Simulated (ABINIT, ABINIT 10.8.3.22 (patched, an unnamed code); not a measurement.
**Quasiparticle gap of AlN (P6_3/mmc) in ABINIT**

How does a plane-wave GW calculation on AlN (P6_3/mmc) run from the first input to the gap?

Calculated with ABINIT 10.8.3.22 (patched build); LDA and many-body steps on it, plane waves.

### 1. Starting point

The structure is hexagonal, space group P6_3/mmc (No. 194). The conventional cell has a = 3.312 Å, b = 3.312 Å, c = 4.188 Å, α = 90.00°, β = 90.00°, γ = 120.00°. Nearest to Al lie 5 N at 1.91 to 2.09 Å. Nearest to N lie 5 Al at 1.91 to 2.09 Å. Farther neighbours and most contacts between anions are not listed.

The cell and positions are those that the Materials Project relaxed with its own functionals (PBE, PBE+U or r2SCAN), kept fixed. This is not the form that AlN usually takes at ambient conditions.

### 2. Ground state

This step: ABINIT 10.8.3.22 (patched build); DFT, LDA, plane waves, norm-conserving pseudopotentials.

The ground-state density comes first.

Contents of run.abi:

```
acell 3*1.0 Angstrom
rprim 
  3.312115741816 -0.000000000004 0.000000000000
  -1.656057870905 2.868376372688 0.000000000000
  0.000000000000 0.000000000000 4.187563000000
ntypat 2
znucl 13 7
natom 4
typat 1 1 2 2
xred 
  0.333333333333 0.666666666667 0.750000000000
  0.666666666667 0.333333333333 0.250000000000
  0.333333333333 0.666666666667 0.250000000000
  0.666666666667 0.333333333333 0.750000000000
pp_dirpath "pseudos"
pseudos "Al.upf, N.upf"
ecut 36
ngkpt 6 6 6
nshiftk 1
shiftk 0 0 0
kptopt 1
chksymbreak 0
nband 14
occopt 1
tolvrs 1e-10
nstep 60
prtwf 0
optforces 0
optstress 0
indata_prefix "in"
outdata_prefix "out"
tmpdata_prefix "tmp"
```

Run with:

```
> abinit run.abi > log
```

Numbers of over 12 decimals in the logs are rounded to 6 here.

The program printed:

```text
.Version 10.8.3.22 of ABINIT. v10.8.2 released Aug 2026.

 Symmetries : space group P6_3/m m c (#194); Bravais hP (primitive hexag.)
================================================================================
 Values of the parameters that define the memory need of the present run
     intxc =       0    ionmov =       0      iscf =       7    lmnmax =       6
     lnmax =       6     mgfft =      45  mpssoang =       3    mqgrid =    3001
     natom =       4  nloc_mem =       1    nspden =       1   nspinor =       1
    nsppol =       1      nsym =      24    n1xccc =    2501    ntypat =       2
    occopt =       1   xclevel =       1
-    mband =          14        mffmem =           1         mkmem =          28
       mpw =        2800          nfft =       58320          nkpt =          28
================================================================================
  Rough estimation (10% accuracy) of disk space for files :
================================================================================

--------------------------------------------------------------------------------
------------- Echo of variables that govern the present computation ------------
--------------------------------------------------------------------------------
 -outvars: echo values of preprocessed input variables --------
            acell      1.8897261259E+00  1.8897261259E+00  1.8897261259E+00 Bohr

      chksymbreak           0
             ecut      3.60000000E+01 Hartree
-          fftalg         112

              ixc       -1012
              kpt      0.00000000E+00  0.00000000E+00  0.00000000E+00
                       1.66666667E-01  0.00000000E+00  0.00000000E+00
                       3.33333333E-01  0.00000000E+00  0.00000000E+00
                       5.00000000E-01  0.00000000E+00  0.00000000E+00
                       1.66666667E-01  1.66666667E-01  0.00000000E+00
                       3.33333333E-01  1.66666667E-01  0.00000000E+00
                       3.33333333E-01  3.33333333E-01  0.00000000E+00
                       0.00000000E+00  0.00000000E+00  1.66666667E-01
                       1.66666667E-01  0.00000000E+00  1.66666667E-01
   [... 17 further rows ...]
                       3.33333333E-01  1.66666667E-01  5.00000000E-01
                       3.33333333E-01  3.33333333E-01  5.00000000E-01
         kptrlatt        6    0    0      0    6    0      0    0    6
          kptrlen      3.75539499E+01
P           mkmem          28
            natom           4
            nband          14
            ngfft          36      36      45
             nkpt          28
            nstep          60
             nsym          24
           ntypat           2
              occ      2.000000  2.000000  2.000000  2.000000  2.000000  2.000000
                       2.000000  2.000000  0.000000  0.000000  0.000000  0.000000
                       0.000000  0.000000
        optforces           0
        optstress           0
            prtwf           0
            rprim      3.3121157418E+00 -4.0000000000E-12  0.0000000000E+00
[...]
spgroup         194

           tolvrs      1.00000000E-10

             xred      3.3333333333E-01  6.6666666667E-01  7.5000000000E-01
[...]
znucl       13.00000    7.00000

================================================================================

 chkinp: Checking input parameters for consistency.

================================================================================
== DATASET  1 ==================================================================
-   mpi_nproc: 1, omp_nthreads: -1 (-1 if OMP is not activated)

--- !DatasetInfo
iteration_state: {dtset: 1, }
dimensions: {natom: 4, nkpt: 28, mband: 14, nsppol: 1, nspinor: 1, nspden: 1, mpw: 2800, }
cutoff_energies: {ecut:  36.0, pawecutdg:  -1.0, }
electrons: {nelect:   1.60000000E+01, charge:   0.00000000E+00, occopt:   1.00000000E+00, tsmear:   1.00000000E-02, }

 Real(R)+Recip(G) space primitive vectors, cartesian coordinates (Bohr,Bohr^-1):
 R(1)=  6.2589916  0.0000000  0.0000000  G(1)=  0.1597701  0.0922433  0.0000000
 R(2)= -3.1294958  5.4204458  0.0000000  G(2)=  0.0000000  0.1844867  0.0000000
 R(3)=  0.0000000  0.0000000  7.9133472  G(3)=  0.0000000  0.0000000  0.1263688
 Unit cell volume ucvol=  2.6847237E+02 bohr^3
 Angles (23,13,12)=  9.00000000E+01  9.00000000E+01  1.20000000E+02 degrees

 getcut: wavevector=  0.0000  0.0000  0.0000  ngfft=  36  36  45
         ecut(hartree)=     36.000   => boxcut(ratio)=   2.05862

--- Pseudopotential description ------------------------------------------------
- Al Generated using ONCVPSP code by D. R. Hamann
- 13.00000   3.00000  180309                  znucl, zion, pspdat
12 -1012 2 -1 1854                            pspcod,pspxc,lmax,lloc,mmax
     nproj     2     2     2
  pspatm : epsatm=    0.57439143
         --- l  ekb(1:nproj) -->
[...]
pspatm: atomic psp has been read  and splines computed

- N Generated using ONCVPSP code by D. R. Hamann
-  7.00000   5.00000  180309                  znucl, zion, pspdat
12 -1012 1 -1 1058                            pspcod,pspxc,lmax,lloc,mmax
     nproj     2     2     0
  pspatm : epsatm=    5.30777321
         --- l  ekb(1:nproj) -->
[...]
pspatm: atomic psp has been read  and splines computed

   1.88229268E+02                                ecore*ucvol(ha*bohr**3)
--------------------------------------------------------------------------------

_setup2: Arith. and geom. avg. npw (full set) are    2770.097    2770.078

================================================================================

--- !BeginCycle
iteration_state: {dtset: 1, }
solver: {iscf: 7, nstep: 60, nline: 4, wfoptalg: 0, }
tolerances: {tolvrs: 1.00E-10, }

     iter   Etot(hartree)      deltaE(h)  residm     vres2
 ETOT  1  -25.364554650060    -2.536E+01 9.501E-02 9.773E+02
 ETOT  2  -25.433954184157    -6.940E-02 4.963E-02 7.267E+02
 ETOT  3  -25.670472669192    -2.365E-01 2.303E-02 2.857E+00
 ETOT  4  -25.671490715451    -1.018E-03 6.490E-03 6.610E-02
 ETOT  5  -25.671504993483    -1.428E-05 7.510E-03 1.440E-03
 ETOT  6  -25.671505136974    -1.435E-07 7.378E-03 9.892E-05
 ETOT  7  -25.671505175340    -3.837E-08 3.906E-03 1.504E-06
 ETOT  8  -25.671505175913    -5.734E-10 1.571E-03 9.397E-10
 ETOT  9  -25.671505175914    -2.771E-13 4.447E-04 4.426E-11

 At SCF step    9       vres2   =  4.43E-11 < tolvrs=  1.00E-10 =>converged.

--- !ResultsGS
iteration_state: {dtset: 1, }
comment   : Summary of ground state results
lattice_vectors:
- [  6.2589916,  -0.0000000,   0.0000000, ]
- [ -3.1294958,   5.4204458,   0.0000000, ]
- [  0.0000000,   0.0000000,   7.9133472, ]
lattice_lengths: [   6.25899,    6.25899,    7.91335, ]
lattice_angles: [ 90.000,  90.000, 120.000, ] # degrees, (23, 13, 12)
lattice_volume:   2.6847237E+02
convergence: {deltae: -2.771E-13, res2:  4.426E-11, residm:  4.447E-04, diffor:  0.000E+00, }
etotal    :  -2.56715052E+01
entropy   :   0.00000000E+00
fermie    :   2.74842722E-01
cartesian_stress_tensor: null
pressure_GPa: null
xred      :
- [  3.3333E-01,   6.6667E-01,   7.5000E-01, Al]
- [  6.6667E-01,   3.3333E-01,   2.5000E-01, Al]
- [  3.3333E-01,   6.6667E-01,   2.5000E-01,  N]
- [  6.6667E-01,   3.3333E-01,   7.5000E-01,  N]
cartesian_forces: null
force_length_stats: {min: null, max: null, mean: null, }

 Integrated electronic density in atomic spheres:
 ------------------------------------------------
 Atom  Sphere_radius  Integrated_density
[...]
4        2.00000          5.36280081
================================================================================

 ----iterations are completed or convergence reached----

 Mean square residual over all n,k,spin=   32.094E-07; max=  44.470E-05
 reduced coordinates (array xred) for    4 atoms
       0.333333333333      0.666666666667      0.750000000000
       0.666666666667      0.333333333333      0.250000000000
       0.333333333333      0.666666666667      0.250000000000
       0.666666666667      0.333333333333      0.750000000000
 rms dE/dt=  0.0000E+00; max dE/dt=  0.0000E+00; dE/dt below (all hartree)
    1       0.000000000000      0.000000000000      0.000000000000
    2       0.000000000000      0.000000000000      0.000000000000
    3       0.000000000000      0.000000000000      0.000000000000
    4       0.000000000000      0.000000000000      0.000000000000

 cartesian coordinates (angstrom) at end:
    1      2e-12     1.912251     3.140672
    2      1.656058     0.956125     1.046891
    3      2e-12     1.912251     1.046891
    4      1.656058     0.956125     3.140672
 length scales=  1.889726125908  1.889726125908  1.889726125908 bohr
              =  1.000000000000  1.000000000000  1.000000000000 angstroms
 prteigrs : about to open file out_EIG
 Fermi (or HOMO) energy (hartree) =   0.27484   Average Vxc (hartree)=  -0.41157
 Eigenvalues (hartree) for nkpt=  28  k points:
 kpt#   1, nband= 14, wtk=  0.00463, kpt=  0.0000  0.0000  0.0000 (reduced coord)
  -0.33554   -0.19833    0.02160    0.15479    0.15479    0.21596    0.21596    0.27484
   0.39603    0.43142    0.57190    0.57190    0.68118    0.68119
 prteigrs : prtvol=0 or 1, do not print more k-points.

--- !EnergyTerms
iteration_state     : {dtset: 1, }
comment             : Components of total free energy in Hartree
kinetic             :  1.64485010922262E+01
hartree             :  5.55346338320643E+00
xc                  : -8.51495491632127E+00
Ewald energy        : -2.21794904122372E+01
psp_core            :  7.01112252912072E-01
local_psp           : -1.61982292738659E+01
non_local_psp       : -1.48190730183384E+00
total_energy        : -2.56715051759136E+01
total_energy_eV     : -6.98557242857485E+02
band_energy         :  6.22492492156048E-01

== END DATASET(S) ==============================================================
================================================================================

 -outvars: echo values of variables after computation  --------
           etotal     -2.5671505176E+01
            nband          14
             nkpt          28
          spgroup         194
 [... the other variables as echoed above ...]

 Calculation completed.
```

It took 30 s on 1 MPI rank of Arm Neoverse V1, shared host; peak memory 0.08 GiB.

This step gave:

| Item | Value |
| --- | --- |
| total energy | -698.5572 eV |
| gap | 3.298 eV |
| k of the valence top | 0, 0, 0 |
| k of the conduction bottom | 0, 0, 0 |
| least direct gap | 3.298 eV |

The gap is direct, at Γ.

[end of part 1 of 3]

[Paths, hosts, dates, memory and timing lines, banners, echoed tables and standing remarks are left out of the program output.]

[Logs are printed without paths, hosts, clocks, repeated set-up lines and the standing remarks that a program may print on its own settings, such as how far it seeks lower states.]

[Runs of the session that timed out or met a known fault of the program may be left out.]

[Hosts, paths, dates, database ids (printed as entryN), source tags and the programs' standing remarks are cut or masked in the printed files.]

[G0W0 gaps are taken among the corrected bands and points alone; a level outside them can change the order at an edge.]

[Where the unnamed code stands beside ABINIT at settings called matched, ABINIT's density can come from a denser mesh and the files from another edition; pairs whose starting gaps differed by over 0.03 eV were left out, so agreement reads better than it is.]
